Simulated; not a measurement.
# Charge state +1 of H_i (bond centre, by Cl) in NaCl (Fm-3m), part 2 of 2

How does the lattice of NaCl (Fm-3m) respond to H_i (bond centre, by Cl) at charge +1, and which states lie at the filling edge? The model is a cell of 54 host atoms with 1 H put in.

Plane-wave PAW DFT, PBEsol; relaxation and single points of a defect supercell at fixed charge in a uniform background.

So far. Step 2 (Relaxation, PBEsol): Among the atoms that came to bonding distance: Cl34–H55 1.57 Å (from 3.13).

**3. Single point on the relaxed structure**

Level of this step: plane-wave PAW DFT, PBEsol; single point of a charged defect supercell on the structure relaxed with PBEsol; PAW set soft_1.

The relaxed structure is kept and the sampling changed to a 2×2×2 shifted mesh. This run also reports how far each state near the gap is spread.

The sampling is now a 2×2×2 shifted mesh.

File qp1.point/input.yaml:

```yaml
crystal:
  checkpoint: "../qp1.relax.run"
  host: checkpoint
total_charge: 1
basis:
  ecutwfc: 420
  xc_grid: 2
hamiltonian:
  xc: pbesol
  pseudopotentials: { kind: paw, paw: { folder: soft_1 }, xc_functional: pbe }
kpoints:
  mp_grid: { grid: [2, 2, 2], shift: [0.5, 0.5, 0.5] }
scf:
  occupations: { method: fermi_dirac, width: 0.01 }
  max_iter: 80
output:
  forces: true
  eigenvalues: true
  charged_corrections:
    epsilon: 2.56
    static_epsilon: 6.02
    defect_position: [0.416667, 0.583333, 0.583333]
  eigenstates: { localisation: true }
  populations: true
  band_densities: [{ bands: [v1, v1] }, { bands: [c1, c1] }]
  write_density: true
  write_potential: true
  volumetric_format: npy
checkpoint:
  read: "../qp1.relax.run"
  write: "../qp1.point.run"
  compress: false
  write_wavefunctions: false
  write_every: 100000
```

Started as:

```sh
> dft run input.yaml --threads 4 --pin off --max-ram 7536MiB --backend cpu --events-out ev --progress --plain --runs-dir out
```

Numbers of over 12 decimals in the logs are rounded to 6 here.

What it wrote:

```text
[...]
crystal.checkpoint: the structure is that of <dir>, a `relax` run, at its step 12: its result, under pbesol at a charge of 1 e; 55 atoms read, 0 with a starting moment; crystal.structure_sha256 for this input is
[...]
Crystal: 55 atoms, lattice volume = 1186.628 Å³
Basis set: ecut = 420 eV, 23289 PW (Γ), exchange–correlation on 160×160×160 points (8 copies of the dense FFT grid, shifted against one another)
Bands: 271, of which v1, the nominal top of the filled ones, is band 216 counted from 1 (215 counted from 0)
Symmetry: 1 space group operations
[...]
k-points: 4 of 8 (time reversal used)
[...]
SCF iter   5: F=-68605.902877 eV  HF=-68605.902877 eV  |F-HF|=2.72e-8  |Δ(HF+E_count)|=   3.03e-7  Δρ=2.00e-6  dr2=3.77e-8  ethr=2.31e-11  ⟨swp⟩=16.0  Hψ=9458  notcnv=0
SCF 1 converged in 5 iterations: F = -68605.902877 eV  dr2 = 3.77e-8
[...]
SCF converged after 5 iterations
Free energy (F): -68605.902877 eV
[...]
Internal energy: -68605.902877 eV  (E = F + TS)
E sigma→0 (E₀):  -68605.902877 eV
Fermi energy:    3.752781 eV
[...]
--- Forces (eV/Å), atoms counted from 1 ---
  atom   1  Na    -0.00064947     0.00044579    -0.00024464
  atom   2  Cl     0.00067174    -0.00133989     0.00076800
  [... 9 atoms left out ...]
  atom  12  Cl     0.00266406     0.00105766     0.00041036
  [... 3 atoms left out ...]
  atom  16  Cl    -0.00000760    -0.00083848     0.00049767
  [... 11 atoms left out ...]
  atom  28  Cl    -0.01113220    -0.01115582    -0.01073512
  atom  29  Na    -0.00068814     0.00045827     0.00381860
  atom  30  Cl    -0.00013675     0.00095755     0.00118980
  [... 2 atoms left out ...]
  atom  33  Na     0.00046496     0.00288321     0.00059377
  atom  34  Cl     0.01581269     0.01163905     0.01643622
  atom  35  Na    -0.00098529     0.00042251    -0.00278447
  [... 11 atoms left out ...]
  atom  47  Na     0.00017223    -0.00280371     0.00012483
  [... 7 atoms left out ...]
  atom  55  H      0.00474535    -0.00050699     0.00496471
  max |Σ_I F_I| component: 1.58e-5 eV/Å
--- Charged-cell corrections in eV (Makov–Payne, q = +1.000 e, ε = 2.560 of the electrons, 6.020 with the ions) ---
[...]
E_corr1          = +0.767273  (monopole, q²α_M/2εL)
  F Makov-Payne    = n/a  (the rows are of the electrons' constant alone; dft place-levels tells what screens the charge)
[...]
--- Band table (eV) ---
[...]
[... further k-points left out ...]
--- Löwdin populations: 55 sites ---
  site symbol       q [e]
     0     Na      8.3120
     1     Cl      7.6424
  [... 9 atoms left out ...]
    11     Cl      7.6405
  [... 3 atoms left out ...]
    15     Cl      7.6450
  [... 11 atoms left out ...]
    27     Cl      7.3698
    28     Na      8.3037
    29     Cl      7.6450
  [... 2 atoms left out ...]
    32     Na      8.3108
    33     Cl      7.3773
    34     Na      8.3071
  [... 11 atoms left out ...]
    46     Na      8.3110
  [... 7 atoms left out ...]
    54      H      0.8092
  spilling = 0.002430 (of n_electrons = 432.000000)
--- Band densities, each state counted as filled ---
  window                                       electrons  max residual (eV)  cut levels
  bands: [v1, v1]                               2.000000             3.4e-9           0
  bands: [c1, c1]                               2.000000             4.4e-4           0
```

Wall time 47 s (4 threads of Intel Xeon Platinum 8375C at 2.90GHz (Ice Lake), shared host); peak memory 5.4 GiB; 3 min of CPU time.

Under PBEsol at a 2×2×2 shifted mesh the largest force component on this structure is 0.02 eV/Å.

States next to the filling edge at the first k-point, on the run's own zero (eigenstates.tsv). The participation number counts the atoms that a state is spread over, of 55; bands count from 0.

```tsv
spin	band	energy (eV)	occupation	participation	largest share on	share
both	210	1.006	2.00	21.1	Cl8	0.08
both	211	1.019	2.00	21.0	Cl2	0.09
both	212	1.050	2.00	25.0	Cl2	0.07
both	213	1.065	2.00	23.8	Cl8	0.06
both	214	1.169	2.00	25.2	Cl48	0.07
both	215	1.174	2.00	26.6	Cl48	0.05
both	216	6.327	0.00	43.0	Cl28	0.05
both	217	7.107	0.00	10.0	H55	0.19
both	218	7.635	0.00	51.5	Na23	0.03
both	219	8.122	0.00	49.6	Cl34	0.03
both	220	8.154	0.00	51.0	Na39	0.02
```

Under PBEsol at the first k-point of a 2×2×2 shifted mesh, the highest filled state is spread over 27 of 55 atoms, and the lowest empty one, 5.15 eV above it, is spread over 43 of 55 atoms.

Löwdin populations of the atoms near the centre, and their excess over far atoms of the same element, which can also hold differences between inequivalent host sites (the log counts sites from 0):

```tsv
atom	distance from the centre (Å)	electrons	excess
Cl28	1.15	7.370	-0.272
H55	1.36	0.809	-
Na35	1.72	8.307	-0.002
Cl34	2.71	7.377	-0.265
Cl30	3.11	7.645	0.003
Cl16	3.12	7.645	0.003
Na33	3.21	8.311	0.002
Na47	3.21	8.311	0.002
```

Smooth density of the highest filled band in the ac plane at fractional y = 0.583, through the centre.

Values in units of 1e-2 Å⁻³, 13 rows by 16 columns, each cell a mean:
```
0.0 0.0 0.0 0.0 0.0 0.0 0.1 0.0 0.0 0.0 0.0 0.1 0.0 0.0 0.0 0.0
0.1 0.3 0.1 0.0 0.0 0.1 0.4 0.3 0.0 0.0 0.0 0.3 0.5 0.1 0.0 0.0
0.1 0.6 0.6 0.1 0.0 0.0 0.3 0.5 0.2 0.0 0.0 0.2 1.1 0.9 0.2 0.0
0.0 0.1 0.3 0.2 0.0 0.0 0.0 0.1 0.2 0.1 0.0 0.0 0.2 0.5 0.3 0.0
0.0 0.0 0.0 0.0 0.0 0.0 0.0 0.0 0.0 0.0 0.0 0.0 0.0 0.0 0.0 0.0
0.1 0.2 0.1 0.0 0.0 0.0 0.0 0.0 0.0 0.0 0.0 0.1 0.1 0.0 0.0 0.0
0.0 0.3 0.4 0.1 0.0 0.0 0.0 0.0 0.0 0.0 0.0 0.1 0.4 0.3 0.1 0.0
0.0 0.1 0.6 0.5 0.1 0.0 0.0 0.0 0.1 0.0 0.0 0.0 0.2 0.6 0.3 0.0
0.0 0.0 0.1 0.1 0.0 0.0 0.0 0.0 0.0 0.0 0.0 0.0 0.0 0.1 0.1 0.0
0.1 0.2 0.0 0.0 0.0 0.1 0.2 0.1 0.0 0.0 0.0 0.1 0.0 0.0 0.0 0.0
0.2 0.9 0.5 0.0 0.0 0.1 0.6 0.5 0.1 0.0 0.0 0.2 0.4 0.1 0.0 0.0
0.1 0.5 1.1 0.5 0.1 0.0 0.2 0.4 0.3 0.1 0.0 0.1 0.6 0.6 0.1 0.0
0.0 0.0 0.2 0.3 0.1 0.0 0.0 0.0 0.1 0.1 0.0 0.0 0.1 0.2 0.1 0.0
```
Columns run along a (11.9 Å), rows up along c (11.9 Å).

Smooth density of the lowest empty band in the ac plane at fractional y = 0.583, through the centre.

Values in Å⁻³, 13 rows by 16 columns, each cell a mean:
```
0.001 0.001 0.001 0.001 0.001 0.001 0.001 0.001 0.001 0.001 0.001 0.001 0.001 0.001 0.001 0.001
0.001 0.000 0.000 0.001 0.001 0.001 0.000 0.000 0.001 0.001 0.001 0.000 0.000 0.000 0.001 0.001
0.000 0.000 0.000 0.000 0.001 0.001 0.000 0.001 0.000 0.001 0.001 0.000 0.000 0.000 0.000 0.001
0.000 0.000 0.000 0.000 0.000 0.001 0.001 0.001 0.000 0.000 0.001 0.000 0.000 0.000 0.000 0.001
0.001 0.001 0.001 0.001 0.001 0.001 0.001 0.004 0.003 0.002 0.001 0.001 0.001 0.001 0.001 0.001
0.001 0.000 0.000 0.001 0.002 0.001 0.006 0.008 0.010 0.007 0.002 0.000 0.000 0.001 0.001 0.001
0.002 0.001 0.001 0.000 0.002 0.002 0.010 0.054 0.019 0.006 0.004 0.001 0.001 0.000 0.001 0.001
0.001 0.001 0.000 0.000 0.001 0.003 0.002 0.011 0.023 0.003 0.002 0.001 0.000 0.000 0.000 0.001
0.001 0.001 0.001 0.001 0.001 0.001 0.002 0.002 0.001 0.001 0.001 0.001 0.001 0.001 0.001 0.001
0.001 0.000 0.001 0.001 0.001 0.001 0.001 0.001 0.002 0.001 0.001 0.000 0.000 0.001 0.001 0.001
0.000 0.000 0.000 0.000 0.001 0.001 0.000 0.001 0.000 0.001 0.001 0.000 0.000 0.000 0.001 0.001
0.001 0.000 0.000 0.000 0.001 0.001 0.001 0.001 0.000 0.000 0.001 0.000 0.000 0.000 0.001 0.001
0.000 0.001 0.000 0.000 0.001 0.001 0.001 0.002 0.001 0.001 0.001 0.000 0.000 0.000 0.001 0.001
```
Columns run along a (11.9 Å), rows up along c (11.9 Å).

Valence density in the ac plane at fractional y = 0.583, through the centre. It is the smooth field of the valence electrons, not physical close to the nuclei.

Ten even steps from '0' (0.0 e/Å³) to '9' (1.7 e/Å³), each cell a mean:
```
000000000000000000000000000000000
000000000000000000000000000000000
001110000000011100000000111000000
012332100000124421000000233210000
001343200000024552100000134421000
000123210010001332100000013321000
110001100011000011100122000110000
110000000000000000000012100000000
000000000000000000000000000000000
000000000000011100000000000000000
001110000000124531000000111000000
001343100000137995200000233210000
001355310000015898410000135531000
000123310000001466410000013431000
110001110000000012110000001111000
110000000000000000000001100000000
000000000000000000000000110000000
000000000000000000000000000000000
001110000000012100000000111000000
002342100000023431000000123210000
001355210000013553100000134421000
000133310000001232100000012321000
110001110001100011000011000111000
110000000001100000000011000000000
```
Columns run along a (11.9 Å), rows up along c (11.9 Å).

From the caveats of place-levels on the PBEsol run of this state at a 2×2×2 shifted mesh, each cut to its opening words:

- charge +1: it parts from the run at its places by a charge that spreads by about 4.1 Å along one vector (1.7 Å or more is wide), by its potential at epsilon 2.56, taken [...]
- charge +1: its alignment with the host at atomic sites is doubtful: the cell is too small to show whether the defect's potential has decayed: take a larger one
- charge +1: the far atoms show a dipole or second moment of the defect's charge, for which the correction takes or leaves out 0.105 eV: further moments aren't read, and [...]

**4. What came out**

| Property | Result |
| --- | --- |
| charge | +1 |
| total moment | none, the run has no spin polarisation |
| energy gained in the first finished relaxation of this state as set up | 2.70 eV, from the start as set up |
| largest displacement from the places given at the start | 1.36 Å |
| neighbours of H55 | Cl 1.56, Cl 1.57, Na 2.39, Na 2.39, Cl 3.42, Cl 3.43, Cl 3.43, Cl 3.43, Na 3.48, Na 3.48 Å |
| highest filled state at the first k-point | spread over 27 of 55 atoms |
| lowest empty state at the first k-point | 5.15 eV above it, spread over 43 of 55 atoms |

**Reading.** At charge +1 the cell relaxes by 2.70 eV from its start (a figure that depends in part on that start) in its first finished relaxation; after the last one (PBEsol) atoms stand up to 1.36 Å from the places given at the start; at the first k-point the highest filled state is spread over 27 of 55 atoms and the lowest empty one lies 5.15 eV above it. place-levels (PBEsol) holds charge +1 at 0 μB, and puts (+1/0) at 3.46 eV (no change of the lowest state) above the valence top, with a gap of 5.01 eV. The energy fell by 2.702 eV from the randomly displaced start; against the sites as typed, H55 ends farthest off, by 1.36 Å, once the mean shift is taken out. H55 ends 1.36 Å from where it was put, so the defect's name tells the start alone. Against a neutral run at the same places, place-levels reads the difference in charge as wide (4.07 Å where it is widest against the cell, wide from 1.68 Å); the carrier so read can be that of either run. What this leaves open: PBEsol makes the gap too small and tends to spread out bound carriers.

[Logs are printed without paths, hosts, clocks, repeated set-up lines and the standing remarks that a program may print on its own settings, such as how far it seeks lower states.]

[Hosts, paths, dates, database ids (printed as entryN), source tags and the programs' standing remarks are cut or masked in the printed files.]

[A defect's name tells the site on which it was built; relaxed atoms can leave that site.]

[For some hosts the program warned that the k-mesh of the response run may be too coarse for force constants and the static dielectric constant; such warnings are not shown here.]
